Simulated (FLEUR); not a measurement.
# Collinear magnetic orders of NiS with FLEUR, part 2 of 2

Does NiS prefer parallel or opposed moments?

FLEUR MaX-R8.1; PBE with U = 6 eV on Ni d; all-electron FLAPW, Dirac cores, scalar-relativistic bands.

So far, largest spin moment in the muffin-tin sphere (μB): step 2 (run 1 (ferro ++)) 1.61; step 4 (order 3, typed as antiferro q=(0,0,1/2) +-+-) 1.47.

The database entry behind the starting cell differs from later determinations by our own check (about 0.4 % short), so it need not match the best structure at ambient conditions.

## Step 6: Run 5 (antiferro +-)

The k list default-1 (kpts.xml, not shown) is a Γ-centred 8×8×4 mesh.

inp.xml

```
<?xml version="1.0" encoding="UTF-8" standalone="no"?>
<fleurInput fleurInputVersion="0.39">
   <comment>
      NiS
   </comment>
   <calculationSetup>
      <cutoffs Kmax="4.31" Gmax="12.9" GmaxXC="12.9" numbands="0"/>
      <scfLoop itmax="120" minDistance="0.0001" maxIterBroyd="15" imix="Anderson" alpha="0.05" precondParam="0.0" spinf="2.0" sdNocoIR="T"/>
      <coreElectrons ctail="T" frcor="F" kcrel="0" coretail_lmax="0"/>
      <xcFunctional name="pbe" relativisticCorrections="F"/>
      <magnetism jspins="2"/>
      <soc l_soc="F" theta="0.0" phi="0.0" spav="F"/>
      <expertModes spex="0" secvar="F"/>
      <geometryOptimization l_f="F" forcealpha="1.0" forcemix="BFGS" epsdisp="0.00001" epsforce="0.00001"/>
      <ldaU l_linMix="F" mixParam="0.05" spinf="1.0"/>
   </calculationSetup>
   <cell>
      <bzIntegration valenceElectrons="48.0" mode="hist" fermiSmearingEnergy="0.00183747">
         <kPointListSelection listName="default-1"/>
         <xi:include xmlns:xi="http://www.w3.org/2001/XInclude" href="kpts.xml"> </xi:include>
      </bzIntegration>
      <xi:include xmlns:xi="http://www.w3.org/2001/XInclude" href="sym.xml"> </xi:include>
      <bulkLattice scale="1.0">
         <bravaisMatrix>
            <row-1>    6.4723119767927937    -0.0000000000188973     0.0000000000000000</row-1>
            <row-2>   -3.2361559883963968     5.6051865931226841     0.0000000000000000</row-2>
            <row-3>    0.0000000000000000     0.0000000000000000    10.0911375053639993</row-3>
         </bravaisMatrix>
      </bulkLattice>
   </cell>
   <atomSpecies>
      <species name="Nickel (Ni2.000" element="Ni" atomicNumber="28">
         <mtSphere radius="2.46" gridPoints="813" logIncrement="0.015"/>
         <atomicCutoffs lmax="10" lnonsphr="8"/>
         <electronConfig flipSpins="F">
            <coreConfig>(1s1/2) (2s1/2) (2p1/2) (2p3/2)</coreConfig>
            <valenceConfig>(3s1/2) (3p1/2) (3p3/2) (4s1/2) (3d3/2) (3d5/2)</valenceConfig>
            <stateOccupation state="(3d3/2)" spinUp="2.0" spinDown="1.2"/>
            <stateOccupation state="(3d5/2)" spinUp="3.0" spinDown="1.8"/>
         </electronConfig>
         <energyParameters s="4" p="4" d="3" f="4"/>
         <ldaU l="2" U="6.0" J="0.0" l_amf="F"/>
         <lo type="SCLO" l="0" n="3" eDeriv="0"/>
         <lo type="SCLO" l="1" n="3" eDeriv="0"/>
      </species>
      <species name="Nickel (Ni-2.000" element="Ni" atomicNumber="28">
         <mtSphere radius="2.46" gridPoints="813" logIncrement="0.015"/>
         <atomicCutoffs lmax="10" lnonsphr="8"/>
         <electronConfig flipSpins="F">
            <coreConfig>(1s1/2) (2s1/2) (2p1/2) (2p3/2)</coreConfig>
            <valenceConfig>(3s1/2) (3p1/2) (3p3/2) (4s1/2) (3d3/2) (3d5/2)</valenceConfig>
            <stateOccupation state="(3d3/2)" spinUp="1.2" spinDown="2.0"/>
            <stateOccupation state="(3d5/2)" spinUp="1.8" spinDown="3.0"/>
         </electronConfig>
         <energyParameters s="4" p="4" d="3" f="4"/>
         <ldaU l="2" U="6.0" J="0.0" l_amf="F"/>
         <lo type="SCLO" l="0" n="3" eDeriv="0"/>
         <lo type="SCLO" l="1" n="3" eDeriv="0"/>
      </species>
      <species name="Sulfur (S)" element="S" atomicNumber="16">
         <mtSphere radius="1.74" gridPoints="575" logIncrement="0.02"/>
         <atomicCutoffs lmax="6" lnonsphr="4"/>
         <electronConfig flipSpins="F">
            <coreConfig>(1s1/2) (2s1/2) (2p1/2) (2p3/2)</coreConfig>
            <valenceConfig>(3s1/2) (3p1/2) (3p3/2)</valenceConfig>
            <stateOccupation state="(3p1/2)" spinUp="0.666667" spinDown="0.666667"/>
            <stateOccupation state="(3p3/2)" spinUp="1.333333" spinDown="1.333333"/>
         </electronConfig>
         <energyParameters s="3" p="3" d="3" f="4"/>
      </species>
   </atomSpecies>
   <atomGroups>
      <atomGroup species="Nickel (Ni2.000">
         <relPos label="                   1">.0000000000 .0000000000 .0000000000</relPos>
         <force calculate="T" relaxXYZ="TTT"/>
      </atomGroup>
      <atomGroup species="Nickel (Ni-2.000">
         <relPos label="                   2">.0000000000 .0000000000 1.000/2.000</relPos>
         <force calculate="T" relaxXYZ="TTT"/>
      </atomGroup>
      <atomGroup species="Sulfur (S)">
         <relPos label="                   3">1.000/3.000 -1.000/3.000 1.000/4.000</relPos>
         <relPos label="                   4">-1.000/3.000 1.000/3.000 -1.000/4.000</relPos>
         <force calculate="T" relaxXYZ="TTT"/>
      </atomGroup>
   </atomGroups>
   <output dos="F" band="F" slice="F">
      <bandDOS minEnergy="-.5*Htr" maxEnergy="0.5*Htr" sigma="0.015" storeEVData="T"/>
      <plotting iplot="0" polar="F">
         <plot TwoD="T" vec1="  1.0  0.0  0.0" vec2="  0.0  1.0  0.0" vec3="  0.0  0.0  1.0" zero="  0.0  0.0  0.0" file="plot"/>
      </plotting>
      <moessbauerParams electricFieldGradient="F" isomerShift="F" coreHyperfine="F" valenceHyperfine="F"/>
   </output>
</fleurInput>
```

crystal.txt

```
NiS
&input film=F cartesian=F /
3.42500000002  -0.00000000001  0.00000000000
-1.71250000001  2.96613700798  0.00000000000
0.00000000000  0.00000000000  5.34000000000
1.8897261246
1.0 1.0 1.0

4
28 0.00000000000  0.00000000000  0.00000000000 : 2.000
28 0.00000000000  0.00000000000  0.50000000000 : -2.000
16 0.33333333333  0.66666666667  0.25000000000
16 0.66666666667  0.33333333333  0.75000000000

&kpt div1=8 div2=8 div3=4 gamma=T /
```

Run with:

```sh
$ OMP_NUM_THREADS=1 inpgen -f crystal.txt > inpgen.log  # inp.xml is then edited as shown
$ OMP_NUM_THREADS=1 mpirun -n 4 fleur_MPI > fleur.log
```

It took 42 s on 4 MPI ranks of Intel Xeon 6975P-C (Granite Rapids), shared host; peak memory 0.34 GiB.

Read from the output:

- free energy: -104489.3936 eV
- program's band gap on this mesh (in a metal only a level spacing): 1.456 eV
- magnetization: 0 μB
- final state: antiferromagnetic
- largest moment: 1.386 μB

It lies 226 meV a seeded atom under the first start, and its largest moment is 1.39 μB against 1.61 μB.

## Step 7: Order 6, typed as no spin polarisation

A spinless run shows what the cell costs with no moments; under a U that can hold a penalty on part-filled orbitals beside the lost exchange.

inp.xml, as its differences from that of step 6:

```diff
@@ -10,3 +10,3 @@
       <xcFunctional name="pbe" relativisticCorrections="F"/>
-      <magnetism jspins="2"/>
+      <magnetism jspins="1"/>
       <soc l_soc="F" theta="0.0" phi="0.0" spav="F"/>
@@ -31,3 +31,3 @@
    <atomSpecies>
-      <species name="Nickel (Ni2.000" element="Ni" atomicNumber="28">
+      <species name="Nickel (Ni)" element="Ni" atomicNumber="28">
          <mtSphere radius="2.46" gridPoints="813" logIncrement="0.015"/>
@@ -37,18 +37,4 @@
             <valenceConfig>(3s1/2) (3p1/2) (3p3/2) (4s1/2) (3d3/2) (3d5/2)</valenceConfig>
-            <stateOccupation state="(3d3/2)" spinUp="2.0" spinDown="1.2"/>
-            <stateOccupation state="(3d5/2)" spinUp="3.0" spinDown="1.8"/>
-         </electronConfig>
-         <energyParameters s="4" p="4" d="3" f="4"/>
-         <ldaU l="2" U="6.0" J="0.0" l_amf="F"/>
-         <lo type="SCLO" l="0" n="3" eDeriv="0"/>
-         <lo type="SCLO" l="1" n="3" eDeriv="0"/>
-      </species>
-      <species name="Nickel (Ni-2.000" element="Ni" atomicNumber="28">
-         <mtSphere radius="2.46" gridPoints="813" logIncrement="0.015"/>
-         <atomicCutoffs lmax="10" lnonsphr="8"/>
-         <electronConfig flipSpins="F">
-            <coreConfig>(1s1/2) (2s1/2) (2p1/2) (2p3/2)</coreConfig>
-            <valenceConfig>(3s1/2) (3p1/2) (3p3/2) (4s1/2) (3d3/2) (3d5/2)</valenceConfig>
-            <stateOccupation state="(3d3/2)" spinUp="1.2" spinDown="2.0"/>
-            <stateOccupation state="(3d5/2)" spinUp="1.8" spinDown="3.0"/>
+            <stateOccupation state="(3d3/2)" spinUp="1.600000" spinDown="1.600000"/>
+            <stateOccupation state="(3d5/2)" spinUp="2.400000" spinDown="2.400000"/>
          </electronConfig>
@@ -72,7 +58,4 @@
    <atomGroups>
-      <atomGroup species="Nickel (Ni2.000">
+      <atomGroup species="Nickel (Ni)">
          <relPos label="                   1">.0000000000 .0000000000 .0000000000</relPos>
-         <force calculate="T" relaxXYZ="TTT"/>
-      </atomGroup>
-      <atomGroup species="Nickel (Ni-2.000">
          <relPos label="                   2">.0000000000 .0000000000 1.000/2.000</relPos>
```

crystal.txt, as its differences from that of step 6:

```diff
@@ -9,4 +9,4 @@
 4
-28 0.00000000000  0.00000000000  0.00000000000 : 2.000
-28 0.00000000000  0.00000000000  0.50000000000 : -2.000
+28 0.00000000000  0.00000000000  0.00000000000
+28 0.00000000000  0.00000000000  0.50000000000
 16 0.33333333333  0.66666666667  0.25000000000
```

Elapsed: 15 s, on 4 MPI ranks; peak memory 0.26 GiB; 59 s of CPU time.

Read from the output:

```yaml
free_energy: -104487.6265 eV
program_s_band_gap_on_this_mesh_in_a_metal_only_a_level_spacing: 0 eV
final_state: non-magnetic (no spin polarisation)
```

It lies 658 meV a seeded atom over the first start.

## Step 8: Energies of the orders

Free energies are divided by the number of seeded atoms, so that cells of unlike size compare. Wavevectors q in the names are fractions of the primitive cell's reciprocal vectors.

Orders:

```tsv
start	final state	typed order kept	energy over the lowest (meV a seeded atom)	largest sphere moment (μB)	net moment (μB a primitive cell)	mesh matched	CPU time (s)
ferro ++	ferromagnetic	yes	226	1.613	3.983	yes	178.7
antiferro q=(0,0,1/2) +-+-	antiferromagnetic	yes	83.65	1.467	0	yes	994.9
antiferro +-	antiferromagnetic	yes	0	1.386	0	yes	165.8
no spin polarisation	non-magnetic	-	883.6	0	0	yes	59.49
```

## Step 9: Results

- lowest state found: antiferromagnetic (typed antiferro +-)
- largest site spin moment: 1.39 μB
- next finished state: antiferromagnetic, 83.7 meV a seeded atom higher
- spinless run over the lowest (under a U no clean measure of the moments): 884 meV a seeded atom

What this shows: The lowest state found is antiferromagnetic, reached from the start antiferro +-, with moments up to 1.39 μB. The next finished state costs 84 meV a seeded atom. 2 starts gave no converged result and are missing from the ranking; where cut off, the energy had nearly settled 96 meV a seeded atom or more over the lowest. Under a U a spinless run can be left with part-filled orbitals, which the U penalises, or fall into a low-spin state, so its energy is no clean measure of what the moments gain. Only 6 starts were tried; other patterns of signs, canted and longer-period orders were not. Under a U the differences between the orders can hold more than exchange, though the occupations look alike: the program's gaps run from 0.13 to 1.46 eV.

[Logs and program files are shortened in this print: banners, set-up blocks, solver, clock and traceback lines can be left out without a mark of their own.]

[Logs are printed without paths, hosts, clocks, repeated set-up lines and the standing remarks that a program may print on its own settings, such as how far it seeks lower states.]

[Hosts, paths, dates, database ids (printed as entryN), source tags and the programs' standing remarks are cut or masked in the printed files.]

[Where a cell is said to come from a database of computed structures, the database is the Materials Project.]
